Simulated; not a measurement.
# The substitutional impurity Li_Al in Al2O3 (R-3c) at charge 0, part 2 of 2

Aim: the structure, spin and electronic states of Li_Al in Al2O3 (R-3c) with charge 0. The model is a cell of 80 host atoms with 1 Al taken out and 1 Li put in.

Plane-wave PAW DFT, PBEsol; relaxation and single points of a defect supercell.

So far: The starting structure; Geometry, PBEsol.

### 2. Geometry, PBEsol (continued)

Level of this step: plane-wave PAW DFT, PBEsol; relaxation of all atoms of a defect supercell; PAW set soft_1.

The steps of the relaxation:

| step | energy less that of the first step (eV) | largest force component (eV/Å) |
| --- | --- | --- |
| 1 | 0.0000 | 2.1293 |
| 2 | -1.5013 | 1.4099 |
| 3 | -2.3201 | 0.1785 |
| 4 | -2.3200 | 0.1662 |
| 5 | -2.3201 | 0.1785 |
| 6 | -2.3200 | 0.1663 |
| 7 | -2.3386 | 0.0512 |
| 8 | -2.3398 | 0.0158 |

Relaxation steps 4, 6 were tried and not accepted.

The atoms that moved most (Å, from the sites as typed, ahead of the random displacement, the mean shift of all atoms taken out):

| atom | dx | dy | dz | length |
| --- | --- | --- | --- | --- |
| O20 | -0.076 | -0.099 | 0.027 | 0.128 |
| O26 | -0.048 | 0.115 | 0.028 | 0.127 |
| O49 | 0.123 | -0.016 | 0.027 | 0.127 |
| O47 | 0.023 | 0.053 | -0.083 | 0.101 |
| O18 | 0.034 | -0.046 | -0.083 | 0.100 |
| O25 | -0.056 | -0.006 | -0.082 | 0.100 |
| Al1 | 0.000 | 0.000 | 0.081 | 0.081 |
| Al33 | 0.042 | 0.038 | 0.000 | 0.057 |

The largest force component ends at 0.0158 eV/Å, within the tolerance of 0.02 eV/Å. The energy fell by 2.34 eV, counted from the randomly displaced start.

Neighbours of Li2 at the end:

| atom | distance (Å) |
| --- | --- |
| O20 | 1.961 |
| O26 | 1.961 |
| O49 | 1.961 |
| O25 | 2.108 |
| O18 | 2.109 |
| O47 | 2.110 |
| Al1 | 2.630 |
| Al33 | 2.754 |
| Al53 | 2.754 |
| Al63 | 2.755 |

### 3. Single point on the relaxed structure

Defect states can disperse in a cell of this size, so the energy is taken again at a 2×2×2 shifted mesh, on the relaxed structure. This run also reports how far each state near the gap is spread, and the spin density at the nuclei.

The sampling is now a 2×2×2 shifted mesh.

Input file q0_M2.point/input.yaml:

```yaml
crystal:
  checkpoint: "../q0_M2.relax.run"
  host: checkpoint
basis:
  ecutwfc: 420
  xc_grid: 2
hamiltonian:
  xc: pbesol
  pseudopotentials: { kind: paw, paw: { folder: soft_1 }, xc_functional: pbe }
kpoints:
  mp_grid: { grid: [2, 2, 2], shift: [0.5, 0.5, 0.5] }
magnetization:
  spin_polarized: true
  initial_magnetization: 2
  spin_locking: { lock_magnetization: hard }
scf:
  occupations: { method: fermi_dirac, width: 0.01 }
  max_iter: 60
output:
  forces: true
  eigenvalues: true
  charged_corrections:
    epsilon: [3.29, 3.29, 3.26]
    static_epsilon: [9.66, 9.66, 11.75]
    defect_position: [0.426023, 0.426023, 0.426023]
  eigenstates: { localisation: true }
  populations: true
  efg: {}
  band_densities: [{ bands: [v1, v1] }, { bands: [c1, c1] }]
  write_density: true
  write_potential: true
  volumetric_format: npy
checkpoint:
  read: "../q0_M2.relax.run"
  write: "../q0_M2.point.run"
  compress: false
  write_wavefunctions: false
  write_every: 100000
```

The run is started by

```bash
$ dft run input.yaml --threads 4 --pin off --max-ram 7536MiB --backend cpu --events-out ev --progress --plain --runs-dir out
```

Numbers of over 12 decimals in the logs are rounded to 6 here.

What it wrote:

```text
[...]
crystal.checkpoint: the structure is that of <dir>, a `relax` run, at its step 8: its result, under pbesol at a charge of 0 e; 80 atoms read, 0 with a starting moment; crystal.structure_sha256 for this input is
[...]
Crystal: 80 atoms, lattice volume = 684.717 Å³
Basis set: ecut = 420 eV, 13355 PW (Γ), exchange–correlation on 144×144×144 points (8 copies of the dense FFT grid, shifted against one another)
Bands: 273, of which v1, the nominal top of the filled ones, is band 192 counted from 1 (191 counted from 0)
Symmetry: 1 space group operations
[...]
k-points: 4 of 8 (time reversal used)
[...]
Stability of the state it starts from, as read at its close in the collinear treatment: not read negative (Ritz values of 1 − χ₀K, real part plus size of imaginary part, from 1.0 to 1.2, by its mixing steps under no symmetry); [...]
Starting moments: Σ|m| = 2 μB on 80 of 80 sites; this step starts from the density that it was given
[...]
iter 1 solved again at ethr=6.40e-5 eV; its pass at ethr=3.10e-3 eV (dr2=2.46e-1 eV) is discarded
[...]
SCF iter  14: F=-43502.343730 eV  HF=-43502.343730 eV  |F-HF|=2.91e-9  |Δ(HF+E_count)|=  4.07e-10  Δρ=7.47e-7 (↑2.74e-7 ↓7.47e-7)  dr2=5.40e-9  dr2_m=1.01e-9  M=2.000 μB ∫|m|=2.136 μB  ethr=8.25e-12  ⟨swp⟩=6.0  Hψ=8196  notcnv=0
SCF 1 converged in 14 iterations: F = -43502.343730 eV  dr2 = 5.40e-9
[...]
SCF converged after 14 iterations
[...]
Magnetization: 2.0000 μB (193.0000 up, 191.0000 down)
Absolute magnetization: 2.1361 μB (∫|ρ↑−ρ↓|, with the PAW one-centre terms)
[...]
Per-site moments (μB) at R_I (Å): [(-0.00113281, 0.783880), (0.00252394, 0.809035), (-0.000213005, 0.766858), [... 77 left out ...]
Free energy (F): -43502.343730 eV
[...]
Internal energy: -43502.339814 eV  (E = F + TS)
E sigma→0 (E₀):  -43502.341772 eV
Entropy (-TS):   -0.003916 eV (-0.049 meV/atom)
Fermi energy:    7.398512 (↑ 10.516671, ↓ 7.398512) eV
[...]
--- Forces (eV/Å), atoms counted from 1 ---
  atom   1  Al    -0.00104195    -0.00411002    -0.07174030
  atom   2  Li     0.00104177     0.00207072     0.05545941
  [... 15 atoms left out ...]
  atom  18  O      0.02002305     0.01164872    -0.01849712
  [... 1 atom left out ...]
  atom  20  O     -0.01424732     0.03630850    -0.00827735
  [... 4 atoms left out ...]
  atom  25  O     -0.00280876    -0.02758612    -0.01558626
  atom  26  O      0.04095840    -0.00081399    -0.01335170
  [... 6 atoms left out ...]
  atom  33  Al     0.00998034    -0.07601379     0.07919618
  [... 13 atoms left out ...]
  atom  47  O     -0.02044072     0.01045919    -0.01715984
  [... 1 atom left out ...]
  atom  49  O     -0.02005341    -0.03184623    -0.00904253
  [... 3 atoms left out ...]
  atom  53  Al     0.06048553     0.04455830     0.07405945
  [... 27 atoms left out ...]
  max |Σ_I F_I| component: 1.77e-5 eV/Å
--- PAW observables at the nuclei: V_zz in 10²¹ V/m², potentials from the cell's mean, atoms counted from 1 ---
  atom   1  Al V_zz =    +0.261007   η = 0.0312   by run symmetry: allowed
            electrostatic potential = -1231.462074 V   contact ρ = 10081.506526 e/Å³   contact ρ_s (e/Å³): all electrons -0.061357, valence -0.062343
  atom   2  Li V_zz =    +0.040402   η = 0.0101   by run symmetry: allowed
[...]
atom  18  O  V_zz =    -1.910224   η = 0.5599   by run symmetry: allowed
[...]
atom  20  O  V_zz =    -3.430986   η = 0.8587   by run symmetry: allowed
[...]
atom  25  O  V_zz =    -1.910968   η = 0.5817   by run symmetry: allowed
[...]
atom  26  O  V_zz =    -3.427598   η = 0.8599   by run symmetry: allowed
[...]
atom  33  Al V_zz =    +0.467172   η = 0.5796   by run symmetry: allowed
[...]
atom  47  O  V_zz =    -1.925357   η = 0.5512   by run symmetry: allowed
[...]
atom  49  O  V_zz =    -3.419372   η = 0.8488   by run symmetry: allowed
[...]
atom  53  Al V_zz =    +0.464363   η = 0.5989   by run symmetry: allowed
[...]
--- Band table (eV; the first three rows and the last of 8) ---
[...]
[... further k-points left out ...]
--- Löwdin populations: 80 sites ---
  site symbol       q [e]    m [muB]
     0     Al      1.7780    -0.0074
     1     Li      2.1668    -0.0051
  [... 15 atoms left out ...]
    17      O      6.7531     0.1697
  [... 1 atom left out ...]
    19      O      6.7435     0.2298
  [... 4 atoms left out ...]
    24      O      6.7539     0.1681
    25      O      6.7436     0.2296
  [... 6 atoms left out ...]
    32     Al      1.7625    -0.0082
  [... 13 atoms left out ...]
    46      O      6.7530     0.1699
  [... 1 atom left out ...]
    48      O      6.7441     0.2286
  [... 3 atoms left out ...]
    52     Al      1.7625    -0.0082
  [... 27 atoms left out ...]
  spilling = 0.007854 (of n_electrons = 384.000000)
--- Band densities, each state counted as filled ---
  window                                       electrons  max residual (eV)  cut levels
  bands: [v1, v1]                    1.000000 + 1.000000             8.6e-5           1
  bands: [c1, c1]                    1.000000 + 1.000000             8.5e-5           1
```

Run time: 3 min. Hardware: 4 threads of Arm Neoverse V1, shared host; peak memory 4 GiB; 11 min of CPU time.

Reading the cycles: dr2 is the Hartree energy of the density residual (eV), the measure of convergence; HF is the Harris–Foulkes estimate of the energy, which meets the free energy F at convergence.

Under PBEsol at a 2×2×2 shifted mesh the largest force component on this structure is 0.11 eV/Å, so it isn't at rest in these settings.

States next to the filling edge at the first k-point, on the run's own zero (eigenstates.tsv). The participation number counts the atoms that a state is spread over, of 80; bands count from 0.

```
spin  band  energy (eV)  occupation  participation  largest share on  share
down   185        7.124        1.00           30.2               O49   0.08
down   186        7.127        1.00           44.5               O20   0.04
down   187        7.167        1.00           42.8                O9   0.05
down   188        7.315        1.00           13.7               O25   0.14
down   189        7.361        0.98           13.7               O25   0.14
down   190        7.372        0.93           25.7               O47   0.09
down   191        7.498        0.00           14.1               O49   0.13
down   192        7.545        0.00           17.1               O20   0.11
down   193       13.773        0.00           78.4               O37   0.02
down   194       15.238        0.00           78.1               O15   0.02
down   195       16.255        0.00           66.0              Al12   0.02
  up   187        7.054        1.00           45.3                O9   0.04
  up   188        7.114        1.00           21.3               O47   0.10
  up   189        7.124        1.00           39.5               O25   0.06
  up   190        7.175        1.00           29.2               O25   0.06
  up   191        7.273        1.00           45.9               O49   0.04
  up   192        7.274        1.00           41.6               O25   0.05
  up   193       13.751        0.00           78.5               O37   0.01
  up   194       15.214        0.00           78.2               O15   0.02
  up   195       16.240        0.00           66.4              Al12   0.02
  up   196       16.412        0.00           59.6               O29   0.03
  up   197       16.477        0.00           70.6              Al23   0.02
```

Under PBEsol at the first k-point of a 2×2×2 shifted mesh, the highest filled state is spin down, spread over 26 of 80 atoms, and the lowest empty one, 0.13 eV above it, is spin down, spread over 14 of 80 atoms.

Löwdin populations of the atoms near the centre, and their excess over far atoms of the same element, which can also hold differences between inequivalent host sites (the log counts sites from 0):

| atom | distance from the centre (Å) | electrons | excess |
| --- | --- | --- | --- |
| Li2 | 0.06 | 2.167 | - |
| O49 | 1.98 | 6.744 | -0.023 |
| O20 | 1.98 | 6.744 | -0.024 |
| O26 | 1.99 | 6.744 | -0.023 |
| O18 | 2.06 | 6.753 | -0.014 |
| O25 | 2.07 | 6.754 | -0.013 |
| O47 | 2.07 | 6.753 | -0.014 |
| Al1 | 2.57 | 1.778 | 0.033 |

The largest moments in the atoms' spheres: O20 0.18, O26 0.18, O49 0.18, O47 0.14, O18 0.14, O25 0.13 μB.

Contact couplings A = (2/3) μ0 ge μB gN μN ρs / (2S h), for each element's most abundant magnetic isotope:

```csv
atom,isotope,distance from the centre (Å),contact spin density (e/Å³),A (MHz)
Al63,27Al,2.75,-0.0803,-6.9
Al53,27Al,2.74,-0.0801,-6.9
Al33,27Al,2.74,-0.0800,-6.9
Al71,27Al,5.77,-0.0664,-5.7
Al1,27Al,2.57,-0.0614,-5.3
Al34,27Al,3.51,-0.0568,-4.9
Al64,27Al,3.52,-0.0567,-4.9
Al54,27Al,3.51,-0.0565,-4.9
Al21,27Al,3.24,-0.0512,-4.4
Al11,27Al,3.23,-0.0511,-4.4
```

Spin density in the ac plane at fractional y = 0.426, through the centre, with atoms of Li and O and Al within 0.45 Å of it.

Ten even steps from '_' (0.00 e/Å³) to '@' (0.13 e/Å³), each cell a mean:
```
__________________________________________________________
__________________________________________________________
__________________________________________________________
__________________________________________________________
__________________________________________________________
__________....____________________________________________
__________..----__________....__________________________..
____________--==....________....__________________________
______________..==@@==..__________________________________
________________::##++::__________________________________
__________________..::..__________________________________
__________________________________________________________
__________________________________________________________
__________________________________________________________
__________________________________________________________
__________________________________________________________
__________________________________________________________
__________________________..::..__________________________
____________________________::--..________________________
__________________________..==--__________________________
____________________________::++::________________________
______________________________....________________________
__________________________________________________________
__________________________________________________________
```
Columns run along a (10.3 Å), rows up along c (10.3 Å). Atoms in or near the plane, at fractional coordinates: Li at (0.43, 0.43), O at (0.03, 0.22), O at (0.28, 0.12), Al at (0.42, 0.93), O at (0.03, 0.72), O at (0.27, 0.64), Al at (0.93, 0.43), O at (0.53, 0.21), O at (0.78, 0.12), Al at (0.93, 0.93), O at (0.53, 0.72), O at (0.78, 0.62).

Valence density in the ac plane at fractional y = 0.426, through the centre, with atoms of Li and O and Al within 0.45 Å of it. It is the smooth field of the valence electrons, not physical close to the nuclei.

Values in e/Å³, 13 rows by 16 columns, each cell a mean:
```
0.2 0.1 0.1 0.4 0.4 0.2 0.1 0.1 0.2 0.1 0.1 0.4 0.4 0.2 0.1 0.1
0.2 0.2 0.1 0.3 0.6 0.4 0.2 0.1 0.2 0.2 0.1 0.3 0.6 0.4 0.2 0.1
0.4 0.1 0.1 0.2 0.3 0.2 0.3 0.7 0.4 0.1 0.1 0.2 0.2 0.2 0.3 0.7
2.9 0.6 0.2 0.8 1.4 0.4 0.3 1.8 2.9 0.6 0.2 0.6 1.1 0.4 0.3 1.8
1.5 1.0 0.2 0.6 3.0 1.7 0.2 0.4 1.6 1.0 0.2 0.6 3.1 2.2 0.3 0.4
0.1 0.2 0.1 0.1 0.4 0.7 0.2 0.1 0.1 0.2 0.1 0.1 0.6 1.2 0.5 0.1
0.1 0.1 0.1 0.2 0.2 0.1 1.3 0.4 0.1 0.1 0.1 0.3 0.2 0.2 0.2 0.1
0.2 0.2 0.2 0.5 0.6 0.2 2.6 3.7 0.1 0.1 0.1 0.5 0.7 0.3 0.1 0.1
0.2 0.1 0.1 0.2 0.4 0.3 0.2 0.2 0.1 0.1 0.1 0.2 0.4 0.3 0.3 0.3
1.3 0.2 0.1 0.3 0.4 0.2 0.3 1.1 0.8 0.2 0.1 0.3 0.4 0.2 0.4 1.4
3.0 1.0 0.2 0.7 2.5 1.1 0.3 1.2 3.0 1.0 0.2 0.7 2.5 1.1 0.2 1.1
0.4 0.5 0.2 0.3 1.9 2.2 0.4 0.1 0.5 0.6 0.2 0.3 1.9 2.3 0.5 0.1
0.1 0.1 0.1 0.2 0.2 0.5 0.3 0.1 0.1 0.1 0.1 0.2 0.2 0.5 0.3 0.1
```
Columns run along a (10.3 Å), rows up along c (10.3 Å). Atoms in or near the plane, at fractional coordinates: Li at (0.43, 0.43), O at (0.03, 0.22), O at (0.28, 0.12), Al at (0.42, 0.93), O at (0.03, 0.72), O at (0.27, 0.64), Al at (0.93, 0.43), O at (0.53, 0.21), O at (0.78, 0.12), Al at (0.93, 0.93), O at (0.53, 0.72), O at (0.78, 0.62).

Electrostatic potential energy in the ac plane at fractional y = 0.426, through the centre, with atoms of Li and O and Al within 0.45 Å of it. With pseudopotentials it is smooth inside the atoms' cores, unlike the true potential.

Ten even steps from '0' (-24 eV) to '9' (14 eV), each cell a mean:
```
89999999865875689999998746865
58999988875898579999988856996
47999887886578558999877875687
46899876678755458998766788654
78899875457887778999864568877
58999986556884378999875457873
03899974567883005999976667871
00589960048998202789940168995
75688984007999865788971018999
99988898647999999888896327999
99999899999999999998998767899
99999999997789999999998754568
89999999986215899999998746865
58999988997200599999988865997
47999887888731489999877875687
46899876678987789999866788654
78899875457899999999865568877
58999987546887689999975557873
03899986667884027999976667871
00589972048897102789940168995
75688984005999844788971018999
99988898414899999888896216999
99999899876789999999998767899
99999999864557999999998754568
```
Columns run along a (10.3 Å; values clipped at the 3rd and 97th percentile), rows up along c (10.3 Å). Atoms in or near the plane, at fractional coordinates: Li at (0.43, 0.43), O at (0.03, 0.22), O at (0.28, 0.12), Al at (0.42, 0.93), O at (0.03, 0.72), O at (0.27, 0.64), Al at (0.93, 0.43), O at (0.53, 0.21), O at (0.78, 0.12), Al at (0.93, 0.93), O at (0.53, 0.72), O at (0.78, 0.62).

From the caveats of place-levels on the PBEsol run of this state at a 2×2×2 shifted mesh, each cut to its opening words:

- charge 0 (2 μB): its displacements don't fall off away from the defect: farther atoms stand 0.01 Å off the host's places

### 4. What came out

* charge: 0
* total moment: 2.00 μB, locked in the input
* energy gained in the first finished relaxation of this state as set up: 2.34 eV, from the randomly displaced start
* largest displacement from the ideal sites: 0.13 Å
* neighbours of Li2: O 1.96, O 1.96, O 1.96, O 2.11, O 2.11, O 2.11 Å
* move of Li2 off its site: 0.06 Å
* highest filled state at the first k-point: spin down, spread over 26 of 80 atoms
* lowest empty state at the first k-point: 0.13 eV above it, spin down, spread over 14 of 80 atoms
* largest moment in an atom's sphere: 0.18 μB on O20; 2 others come within a tenth of that
* largest contact hyperfine coupling: -6.9 MHz (27Al, Al63)

In words: At charge 0 the cell relaxes by 2.34 eV from its start (a figure that depends in part on that start) in its first finished relaxation; after the last one (PBEsol) atoms stand up to 0.13 Å from the ideal sites; at the first k-point the highest filled state is spread over 26 of 80 atoms and the lowest empty one lies 0.13 eV above it. place-levels (PBEsol) holds charge 0 at 2 μB (lowest) and 0 μB (0.07 eV over the lowest), and puts (+1/0) at 0.00 eV (with band filling) and (0/−1) at 0.38 eV above the valence top, with a gap of 6.04 eV. The energy fell by 2.340 eV from the randomly displaced start; against the sites as typed, O20 ends farthest off, by 0.13 Å, once the mean shift is taken out. What this leaves open: PBEsol makes the gap too small and tends to spread out bound carriers; force components of up to 0.11 eV/Å remain in a run at the final settings.

[Logs are printed without paths, hosts, clocks, repeated set-up lines and the standing remarks that a program may print on its own settings, such as how far it seeks lower states.]

[Hosts, paths, dates, database ids (printed as entryN), source tags and the programs' standing remarks are cut or masked in the printed files.]

[A defect's name tells the site on which it was built; relaxed atoms can leave that site.]

[For some hosts the program warned that the k-mesh of the response run may be too coarse for force constants and the static dielectric constant; such warnings are not shown here.]
